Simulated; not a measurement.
# InAs (F-43m) under uniaxial strain along [110]

Wanted: the shifts of the zone-centre modes of InAs (F-43m) with strain.

Method: DFT LDA, scalar-relativistic, plane waves, PAW; PAW set soft_1.

The database entry behind the starting cell differs from later determinations by our own check (about 0.4 % short), so it need not match the best structure at ambient conditions.

### 1. The structure

The structure is cubic, space group F-43m (No. 216). The conventional cell has a = 6.036 Å, b = 6.036 Å, c = 6.036 Å, α = 90.00°, β = 90.00°, γ = 90.00°. As has 4 In at 2.61 Å nearest. Nearest to In lie 4 As at 2.61 Å. Farther neighbours are not listed.

### 2. Relaxation

Harmonic phonons are second derivatives at a point where the forces vanish, and they are wanted at zero stress, so atoms and cell are relaxed first.

input.yaml

```yaml
crystal:
  lattice:
    - [0.0, 3.018, 3.018]
    - [3.018, 0.0, 3.018]
    - [3.018, 3.018, 0.0]
  atoms:
    - { symbol: As, position: [0.75, 0.75, 0.75] }
    - { symbol: In, position: [0.0, 0.0, 0.0] }
kpoints:
  mp_grid: { grid: [12, 12, 12] }
hamiltonian:
  xc: lda
  pseudopotentials: { kind: paw, paw: { folder: soft_1 }, xc_functional: pbe }
scf:
  occupations: { method: gaussian, width: 0.1 }
output:
  forces: true
  stress: true
  eigenvalues: true
relax:
  adjacent_minimum: "off"
  f_tol: 0.005
  max_steps: 80
  cell: { stress_tol: 0.05 }
```

Run with:

```console
dft run input.yaml --threads 4 --pin off --max-ram 10240MiB --backend cpu --events-out ev --progress --plain --runs-dir out
```

Numbers of over 12 decimals in the logs are rounded to 6 here.

What it wrote:

```text
Engine: dft, aarch64-unknown-linux-gnu
Pseudopotentials: kind: paw
Pseudopotential: As, paw, valence charge 15, recommended cutoff 420 eV (normal), soft_1/As.paw
Pseudopotential: In, paw, valence charge 13, recommended cutoff 420 eV (normal), soft_1/In.paw
Functional definition: SPW92
  exchange = slater_x
  correlation = pw_c
Crystal: 2 atoms, lattice volume = 54.978 Å³
Basis set: ecut = 420 eV, 1067 PW (Γ)
Bands: 18, of which v1, the nominal top of the filled ones, is band 14 counted from 1 (13 counted from 0)
Symmetry: 24 space group operations
Space group: F-43m (ITA 216), of the structure as read, at distance tolerance 3.8e-5 Å
k-points: 72 of 1728 (time reversal used)
Non-local potential: As, projectors of the file, l = 0: 2, l = 1: 2, l = 2: 3, l = 3: 1
Non-local potential: In, projectors of the file, l = 0: 2, l = 1: 2, l = 2: 2, l = 3: 1
PAW form: soft (Blöchl's): semilocal exchange-correlation on the pseudo side does not see the compensation charge
PAW frozen core: As, regenerated for the run's functional, and the local potential with it (the file was generated under x = pbe(κ = 0.804, μ = 0.219515), c = pbe(β = 0.066725))
PAW frozen core: In, regenerated for the run's functional, and the local potential with it (the file was generated under x = pbe(κ = 0.804, μ = 0.219515), c = pbe(β = 0.066725))
PAW one-centre angular grid: As, 590 points (default); XC on 64 Gauss nodes
PAW one-centre angular grid: In, 590 points (default); XC on 64 Gauss nodes
Initial density: superposition of atomic densities (chi_scale 0.1, normalization cell, long waves kept (reshape's long-wave potential 0.00 eV rms))
Initial wavefunctions: pseudopotential atomic-orbital guess
Functional: x = slater, c = lda
SCF iter   1: F=—  HF=-10231.428510 eV  |F-HF|=—  |Δ(HF+E_count)|=         —  Δρ=2.79e-2  dr2=3.80e-1  ethr=3.10e-3  ⟨swp⟩=6.0  Hψ=6483  notcnv=0
preconditioner: auto → none  [insulator: Δε(μ)=0.799 eV  Ē_g=14.686 eV  σ=0.100 eV  W_gap=0.80  n_scr=14 (ndim 8)  ℏωp=21.2 eV  f_vac=0.007  D(μ)=0.03/eV (n_scr^D=0)  ε∞_Penn≈3.1]
SCF iter   2: F=—  HF=-10231.320164 eV  |F-HF|=—  |Δ(HF+E_count)|=   1.08e-1  Δρ=1.24e-2  dr2=6.29e-2  ethr=1.36e-3  ⟨swp⟩=2.0  Hψ=2159  notcnv=0
SCF iter   3: F=—  HF=-10231.305442 eV  |F-HF|=—  |Δ(HF+E_count)|=   1.47e-2  Δρ=2.51e-3  dr2=7.75e-3  ethr=2.25e-4  ⟨swp⟩=2.6  Hψ=2371  notcnv=0
SCF iter   4: F=—  HF=-10231.302143 eV  |F-HF|=—  |Δ(HF+E_count)|=   3.30e-3  Δρ=6.61e-4  dr2=1.15e-4  ethr=2.77e-5  ⟨swp⟩=2.0  Hψ=2305  notcnv=0
SCF iter   5: F=—  HF=-10231.302167 eV  |F-HF|=—  |Δ(HF+E_count)|=   2.41e-5  Δρ=1.75e-4  dr2=5.70e-6  ethr=4.10e-7  ⟨swp⟩=3.0  Hψ=2305  notcnv=0
SCF iter   6: F=—  HF=-10231.302173 eV  |F-HF|=—  |Δ(HF+E_count)|=   6.16e-6  Δρ=1.24e-5  dr2=3.42e-8  ethr=3.57e-10  ⟨swp⟩=4.7  Hψ=6964  notcnv=0
SCF iter   7: F=-10231.302173 eV  HF=-10231.302173 eV  |F-HF|=1.56e-8  |Δ(HF+E_count)|=   1.80e-8  Δρ=4.61e-6  dr2=1.05e-8  ethr=1.22e-10  ⟨swp⟩=4.1  Hψ=4662  notcnv=0
SCF 1 converged in 7 iterations: F = -10231.302173 eV  dr2 = 1.05e-8
  greatest PAW one-centre occupation: 0.999 electrons in one spin orbital (limit 2), on the As atom at site 0 (counted from 0), in its partial waves of l = 2
relax step   1: F+E_penalty+E_count = -10231.30217341 eV  Δ(F+E_penalty+E_count) = +0.000e0 eV  max|allowed force component| = 1.064e-16 eV/Å  Δτ_max = 0.0000 Å  P = -0.302 GPa  Ω = 54.978 Å³  (7 SCF iters, dr2 threshold 1.00e-7 eV, accepted)
Crystal: 2 atoms, lattice volume = 54.604 Å³
Initial density: handed on by an earlier stage of this run
Initial wavefunctions: those handed on with the density
iter 1 solved again at ethr=2.23e-7 eV; its pass at ethr=3.10e-3 eV (dr2=6.26e-5 eV) is discarded
SCF iter   1: F=—  HF=-10231.302474 eV  |F-HF|=—  |Δ(HF+E_count)|=         —  Δρ=2.57e-4  dr2=5.31e-5  ethr=2.23e-7  ⟨swp⟩=2.0  Hψ=7413  notcnv=0
preconditioner: auto → none  [insulator: Δε(μ)=0.728 eV  Ē_g=14.678 eV  σ=0.100 eV  W_gap=0.79  n_scr=14 (ndim 8)  ℏωp=21.3 eV  f_vac=0.084  D(μ)=0.03/eV (n_scr^D=0)  ε∞_Penn≈3.1]
SCF iter   2: F=—  HF=-10231.302460 eV  |F-HF|=—  |Δ(HF+E_count)|=   1.37e-5  Δρ=1.08e-4  dr2=5.90e-6  ethr=1.90e-7  ⟨swp⟩=2.0  Hψ=1558  notcnv=0
SCF iter   3: F=—  HF=-10231.302459 eV  |F-HF|=—  |Δ(HF+E_count)|=   9.72e-7  Δρ=3.80e-5  dr2=8.66e-7  ethr=2.11e-8  ⟨swp⟩=2.0  Hψ=2304  notcnv=0
SCF iter   4: F=-10231.302459 eV  HF=-10231.302459 eV  |F-HF|=4.45e-9  |Δ(HF+E_count)|=   1.27e-7  Δρ=8.15e-6  dr2=1.82e-8  ethr=7.14e-10  ⟨swp⟩=6.1  Hψ=6011  notcnv=0
SCF 2 converged in 4 iterations: F = -10231.302459 eV  dr2 = 1.82e-8
relax step   2: F+E_penalty+E_count = -10231.30245919 eV  Δ(F+E_penalty+E_count) = -2.858e-4 eV  max|allowed force component| = 3.740e-17 eV/Å  Δτ_max = 0.0000 Å  P = +0.106 GPa  Ω = 54.604 Å³  energy of the carried Pulay correction = +5.320e-5 eV  (4 SCF iters, dr2 threshold 2.00e-7 eV, accepted)
Crystal: 2 atoms, lattice volume = 54.700 Å³
iter 1 solved again at ethr=1.44e-8 eV; its pass at ethr=3.10e-3 eV (dr2=4.04e-6 eV) is discarded
SCF iter   1: F=—  HF=-10231.302478 eV  |F-HF|=—  |Δ(HF+E_count)|=         —  Δρ=6.51e-5  dr2=3.55e-6  ethr=1.44e-8  ⟨swp⟩=2.0  Hψ=7317  notcnv=0
preconditioner: auto → none  [insulator: Δε(μ)=0.722 eV  Ē_g=14.671 eV  σ=0.100 eV  W_gap=0.79  n_scr=14 (ndim 8)  ℏωp=21.3 eV  f_vac=0.086  D(μ)=0.03/eV (n_scr^D=0)  ε∞_Penn≈3.1]
SCF iter   2: F=—  HF=-10231.302477 eV  |F-HF|=—  |Δ(HF+E_count)|=   1.01e-6  Δρ=2.62e-5  dr2=3.68e-7  ethr=1.27e-8  ⟨swp⟩=2.0  Hψ=1562  notcnv=0
SCF iter   3: F=—  HF=-10231.302477 eV  |F-HF|=—  |Δ(HF+E_count)|=   8.69e-8  Δρ=9.71e-6  dr2=5.42e-8  ethr=1.31e-9  ⟨swp⟩=2.0  Hψ=2300  notcnv=0
SCF iter   4: F=-10231.302477 eV  HF=-10231.302477 eV  |F-HF|=1.16e-10  |Δ(HF+E_count)|=   1.03e-8  Δρ=1.82e-6  dr2=9.60e-10  ethr=9.99e-11  ⟨swp⟩=4.0  Hψ=4325  notcnv=0
SCF 3 converged in 4 iterations: F = -10231.302477 eV  dr2 = 9.60e-10
relax step   3: F+E_penalty+E_count = -10231.30247685 eV  Δ(F+E_penalty+E_count) = -1.766e-5 eV  max|allowed force component| = 4.174e-17 eV/Å  Δτ_max = 0.0000 Å  P = -0.001 GPa  Ω = 54.700 Å³  energy of the carried Pulay correction = +3.944e-5 eV  (4 SCF iters, dr2 threshold 2.80e-8 eV, accepted)
Initial wavefunctions: pseudopotential atomic-orbital guess (no wavefunctions were taken with the density)
iter 1 solved again at ethr=6.82e-8 eV; its pass at ethr=3.10e-3 eV (dr2=1.91e-5 eV) is discarded
SCF iter   1: F=—  HF=-10231.302437 eV  |F-HF|=—  |Δ(HF+E_count)|=         —  Δρ=5.01e-6  dr2=2.59e-9  ethr=6.82e-8  ⟨swp⟩=3.0  Hψ=10007  notcnv=0
eigensolver tolerance schedule: the retry pair's looser diagonalisation over-reported the residual by 7382.40 of it (diagonalisation noise at 0.19 of the residual, at the tolerance the schedule requests for it); recorded, not acted on — ethr = c·dr2/N_el stays at c = 1.0e-1
SCF iter   2: F=—  HF=-10231.302436 eV  |F-HF|=—  |Δ(HF+E_count)|=   1.54e-6  Δρ=2.61e-6  dr2=9.41e-10  ethr=9.24e-12  ⟨swp⟩=3.0  Hψ=2690  notcnv=0
SCF iter   3: F=—  HF=-10231.302436 eV  |F-HF|=—  |Δ(HF+E_count)|=  5.95e-10  Δρ=5.77e-7  dr2=1.45e-10  ethr=3.36e-12  ⟨swp⟩=2.8  Hψ=1890  notcnv=0
SCF iter   4: F=-10231.302436 eV  HF=-10231.302436 eV  |F-HF|=5.46e-12  |Δ(HF+E_count)|=  3.64e-11  Δρ=1.54e-7  dr2=7.56e-12  ethr=1.00e-12  ⟨swp⟩=4.0  Hψ=6071  notcnv=0
SCF 4 converged in 4 iterations: F = -10231.302436 eV  dr2 = 7.56e-12
relax step   4: F+E_penalty+E_count = -10231.30243580 eV  Δ(F+E_penalty+E_count) = +4.105e-5 eV  max|allowed force component| = 4.366e-17 eV/Å  Δτ_max = 0.0000 Å  P = -0.002 GPa  Ω = 54.700 Å³  stress off target by 1.52e-3 GPa  SCF on the basis re-selected at this cell (its energy is not comparable with the rows above)  (4 SCF iters)
basis re-selected at this cell: Δ(F+E_penalty+E_count) = +4.105e-5 eV, ΔP = -0.000 GPa vs the last step (what re-selecting the basis moved, of the pressure what is left beyond the Pulay correction that the steps carried, after the strain that the cell walked since its last selection, with what the two solves' SCF thresholds leave and, on support functions, any second-order correction that the steps lacked; it is no m [...]
SCF converged after 4 iterations
Free energy (F): -10231.302436 eV
Harris-Foulkes:  -10231.302436 eV  (|F-HF|=5.46e-12)
Internal energy: -10231.302286 eV  (E = F + TS)
E sigma→0 (E₀):  -10231.302361 eV
Entropy (-TS):   -0.000149 eV (-0.075 meV/atom)
Fermi energy:    7.556940 eV
--- Per-component energies (eV) ---
  E_band       = -323.908762
  E_kinetic    = 318.612271
  E_local      = -3471.973655  (includes V_loc(G=0)·N_el)
  E_nonlocal   = -59.464318
  E_hartree    = 1725.487369
  E_xc         = -212.397231
  E_vxc        = -164.759371  (∫ρ·V_xc dr)
  E_paw        = -6001.858080  (= ΣΔE_a)
  E_vpaw       = -397.298493  (= ΣTr[D̂ρ^β])
  E_aug_tail   = 0.000082  (compensation charges beyond the density's cutoff)
  E_ewald      = -2532.068489
  E_core_change = 2.359764  (= ΣΔE_core)
  E_smearing   = -0.000149  (= −TS)
  E_closure    = 0.000000  (closes the sum)
  Σ components = -10231.302436   (vs F -10231.302436, Δ=0.00e0)
--- Forces (eV/Å), atoms counted from 1 ---
  atom   1  As     0.00000000     0.00000000    -0.00000000
  atom   2  In    -0.00000000     0.00000000     0.00000000
  max |Σ_I F_I| component: 7.92e-17 eV/Å
--- Stress (GPa, compression-positive) ---
       -0.001515       0.000000       0.000000
        0.000000      -0.001515       0.000000
        0.000000       0.000000      -0.001515
  P = ⅓ Tr σ = -0.0015 GPa (-0.015 kbar)
--- Band table (eV; the first three rows and the last of 72) ---
  k-point 0: bands = [... 10 lower, -4.5071, 7.1124, 7.4992, 7.4992, 7.4992, 11.3397, 11.3397, 11.3397]
  k-point 1: bands = [... 10 lower, -4.4324, 6.1301, 7.4048, 7.4048, 8.2213, 11.3622, 11.4776, 11.4776]
  k-point 2: bands = [... 10 lower, -4.2171, 4.8973, 7.1760, 7.1760, 8.6238, 11.7281, 11.7920, 11.7920]
  k-point 71: bands = [... 10 lower, -2.3912, 1.6729, 4.4770, 4.5506, 11.6601, 11.7171, 12.3976, 13.4863]
--- Relaxed structure (3 steps of the walk, 3 accepted, 1 SCFs on fresh bases) ---
  F+E_penalty+E_count = -10231.30243580 eV   max|allowed force component| = 4.366e-17 eV/Å   (the final SCF, on the basis selected at the relaxed cell)
  cell:  # Å, volume = 54.7002 Å³
    - [0, 3.012912, 3.012912]
    - [3.012912, 0, 3.012912]
    - [3.012912, 3.012912, 0]
  atoms:
    - { symbol: As, position: [0.750000, 0.750000, 0.750000] }
    - { symbol: In, position: [0, 0, 0] }
```

Run time: 7.9 s. Hardware: 4 threads of Arm Neoverse V1, shared host; peak memory 0.42 GiB.

Relaxation path:

| step | energy less that of the first step (eV) | largest force component (eV/Å) | pressure (GPa) | volume (Å³) |
| --- | --- | --- | --- | --- |
| 1 | 0.0000 | 0.0000 | -0.30 | 54.98 |
| 2 | -0.0003 | 0.0000 | 0.11 | 54.60 |
| 3 | -0.0003 | 0.0000 | 0.00 | 54.70 |
| 4* | -0.0003 | 0.0000 | 0.00 | 54.70 |

Relaxation steps marked * repeat the geometry before them on a plane-wave basis chosen anew for their cell, so energy and pressure can jump there.

The run keeps the 24 symmetry operations that it works with, so distortions that break them were not tested.

| conventional cell, symmetrised | before | after | change |
| --- | --- | --- | --- |
| a (Å) | 6.036 | 6.026 | -0.2 % |
| b (Å) | 6.036 | 6.026 | -0.2 % |
| c (Å) | 6.036 | 6.026 | -0.2 % |
| volume (Å³/atom) | 27.49 | 27.35 | -0.5 % |

Final coordinates:

```cif
data_structure
_symmetry_space_group_name_H-M 'P 1'
_symmetry_Int_Tables_number 1
_cell_length_a 4.2609
_cell_length_b 4.2609
_cell_length_c 4.2609
_cell_angle_alpha 60.000
_cell_angle_beta 60.000
_cell_angle_gamma 60.000
_cell_volume 54.70
loop_
_atom_site_label
_atom_site_type_symbol
_atom_site_fract_x
_atom_site_fract_y
_atom_site_fract_z
_atom_site_occupancy
As1 As 0.75000 0.75000 0.75000 1
In2 In 0.00000 0.00000 0.00000 1
```

Numbers from this step:

```yaml
pressure: -0.001515 GPa
volume_per_atom: 27.35 Å³
gap_on_the_k_mesh: 0 eV
```

In this step the volume went from 27.49 to 27.35 Å³/atom.

### 3. Tight relaxation

At this level the gap closes at Γ, and partly filled states there would soften the modes. So, after a tight relaxation on a Γ-centred mesh that is not shown, the volume is relaxed again on 12×12×12 points shifted off Γ, the mesh of all runs that follow.

input.yaml, the sections that differ from step 2:

```yaml
crystal:
  lattice:
    - [0.0, 3.0129116482, 3.0129116482]
    - [3.0129116482, 0.0, 3.0129116482]
    - [3.0129116482, 3.0129116482, 0.0]
  atoms:
    - { symbol: As, position: [0.75, 0.75, 0.75] }
    - { symbol: In, position: [0.0, 0.0, 0.0] }
kpoints:
  mp_grid: { grid: [12, 12, 12], shift: [0.5, 0.5, 0.5] }
scf:
  occupations: { method: gaussian, width: 0.015 }
relax:
  adjacent_minimum: "off"
  f_tol: 0.001
  max_steps: 60
  cell: { stress_tol: 0.01, fix: [shape] }
# hamiltonian, output: as in step 2
```

What it wrote:

```text
[...]
k-point 181: bands = [... 10 lower, -2.9568, 1.6471, 5.9293, 6.4053, 8.8639, 11.9039, 12.3294, 14.4356]
--- Relaxed structure (2 steps of the walk, 2 accepted, 1 SCFs on fresh bases) ---
[...]
cell:  # Å, volume = 54.6936 Å³
    - [0, 3.012789, 3.012789]
    - [3.012789, 0, 3.012789]
    - [3.012789, 3.012789, 0]
  atoms:
    - { symbol: As, position: [0.749981, 0.749981, 0.749981] }
    - { symbol: In, position: [1.8644657889038985e-5, 1.8644657889038992e-5, 1.864465788903899e-5] }
[key lines of the parts left out:]
SCF converged after 7 iterations
Free energy (F): -10231.302744 eV
Fermi energy:    7.657223 eV
P = ⅓ Tr σ = 0.0018 GPa (0.018 kbar)
```

Elapsed: 15 s, on 4 threads; peak memory 0.51 GiB; 60 s of CPU time.

Little changed from the start: no atom moved by 0.005 Å and no cell edge by 0.1 %.

This step gave:

```yaml
pressure: 0.001818 GPa
gap_on_the_k_mesh: 0.3625 eV
```

The largest force component left is 0.48 meV/Å and the pressure is 0.002 GPa, within the tolerances set. The cell now holds 27.35 Å³/atom.

### 4. Modes at rest

The force constants come from the linear response of the density to a displacement.

The modes at rest are the reference of the series.

input.yaml, the sections that differ from step 3:

```yaml
crystal:
  lattice:
    - [0.0, 3.0127892376, 3.0127892376]
    - [3.0127892376, 0.0, 3.0127892376]
    - [3.0127892376, 3.0127892376, 0.0]
  atoms:
    - { symbol: As, position: [0.7499813553, 0.7499813553, 0.7499813553] }
    - { symbol: In, position: [1.86447e-05, 1.86447e-05, 1.86447e-05] }
output:
  eigenvalues: true
phonons:
  method: dfpt
# kpoints, hamiltonian, scf: as in step 3
# relax: removed
```

What it wrote:

```text
[...]
Crystal: 2 atoms, lattice volume = 54.694 Å³
Basis set: ecut = 420 eV, 1067 PW (Γ), exchange–correlation on 60×60×60 points (8 copies of the dense FFT grid, shifted against one another)
Bands: 18, of which v1, the nominal top of the filled ones, is band 14 counted from 1 (13 counted from 0)
Symmetry: 6 space group operations
k-points: 468 of 1728 (irreducible under 2 space group operations, time reversal used)
[...]
SCF iter   1: F=—  HF=-10231.429647 eV  |F-HF|=—  |Δ(HF+E_count)|=         —  Δρ=2.80e-2  dr2=3.82e-1  ethr=3.10e-3  ⟨swp⟩=6.0  Hψ=42399  notcnv=0
[...]
SCF iter   9: F=-10231.302745 eV  HF=-10231.302745 eV  |F-HF|=0.00e0  |Δ(HF+E_count)|=  3.64e-12  Δρ=8.46e-8  dr2=1.72e-12  ethr=1.00e-12  ⟨swp⟩=5.9  Hψ=34837  notcnv=0
SCF 1 converged in 9 iterations: F = -10231.302745 eV  dr2 = 1.72e-12
[...]
DFPT response loops at Γ: preconditioner auto → none (the input reference at scf.mixing.eps_inf says where Resta's filter doesn't serve); β = 0.50; Broyden in place of MSR1
SCF converged after 9 iterations
Free energy (F): -10231.302745 eV
[...]
Internal energy: -10231.302745 eV  (E = F + TS)
E sigma→0 (E₀):  -10231.302745 eV
Fermi energy:    7.657222 eV
[...]
--- Band table (eV; the first three rows and the last of 468) ---
  k-point 0: bands = [... 10 lower, -4.4876, 6.7142, 7.4758, 7.4758, 7.8382, 11.3384, 11.3780, 11.3780]
  k-point 1: bands = [... 10 lower, -4.3888, 5.8445, 7.2038, 7.4263, 8.4497, 11.2916, 11.4666, 11.7394]
  k-point 2: bands = [... 10 lower, -4.1528, 4.6645, 6.8962, 7.2208, 8.7791, 11.6249, 11.7497, 12.1821]
  k-point 467: bands = [... 10 lower, -2.9898, 1.6229, 6.3291, 6.4545, 8.4848, 12.0461, 12.1951, 14.2851]
--- Phonons (Γ-DFPT): 2 representative perturbations + reference, on 468 of 1728 k-points (Σ response iterations 6) ---
  k mesh reduced under 2 symmetry operations, with k and −k counted as one. Each operation leaves every solved perturbation unchanged. A smaller set is not used because it would not reduce the number of displacements times k-points to solve
  ASR residual: 9.098e-5 → 0.000e0 eV/Å²; symmetrization residual: 2.103e-5 eV/Å²
  ASR residual per site (eV/Å²): 2.96e-5 9.10e-5
  Γ frequencies (cm⁻¹): 0.00 0.00 0.00 215.24 215.24 215.26
  non-analytic LO–TO correction: not included (Born effective charges unavailable; polar crystals: no LO–TO splitting at Γ)
```

Run time: 40 s. Hardware: 4 threads; peak memory 1.5 GiB; 2.5 min of CPU time.

Numbers from this step:

| Item | Value |
| --- | --- |
| sum-rule residual before enforcement | 9.10e-5 eV/Å² |
| highest optical mode at the zone centre (no LO-TO term) | 215.3 cm⁻¹ |
| lowest optical zone-centre mode | 215.2 cm⁻¹ |

Patterns of degenerate modes are one choice out of their space. Modes at Γ, with each element's share of the kinetic energy:

| mode | frequency (cm⁻¹) | As % | In % |
| --- | --- | --- | --- |
| 1 | 0.0 | 39 | 61 |
| 2 | 0.0 | 39 | 61 |
| 3 | 0.0 | 39 | 61 |
| 4 | 215.2 | 61 | 39 |
| 5 | 215.2 | 61 | 39 |
| 6 | 215.3 | 61 | 39 |

Displacements in mode 4 (215.2 cm⁻¹), the largest set to 1:
```
As1  1.00 -0.50 -0.50
In2 -0.65  0.33  0.33
```

Displacements in mode 6 (215.3 cm⁻¹), the largest set to 1:
```
As1  1.00  1.00  1.00
In2 -0.65 -0.65 -0.65
```

Before it was imposed, the acoustic sum rule was missed by 9.1e-5 eV/Å². Small misses are needed for a sound result but don't prove that mesh and cutoff are converged. The lowest optical mode is real, 215 cm⁻¹.

[end of part 1 of 2]

[Logs are printed without paths, hosts, clocks, repeated set-up lines and the standing remarks that a program may print on its own settings, such as how far it seeks lower states.]

[Hosts, paths, dates, database ids (printed as entryN), source tags and the programs' standing remarks are cut or masked in the printed files.]
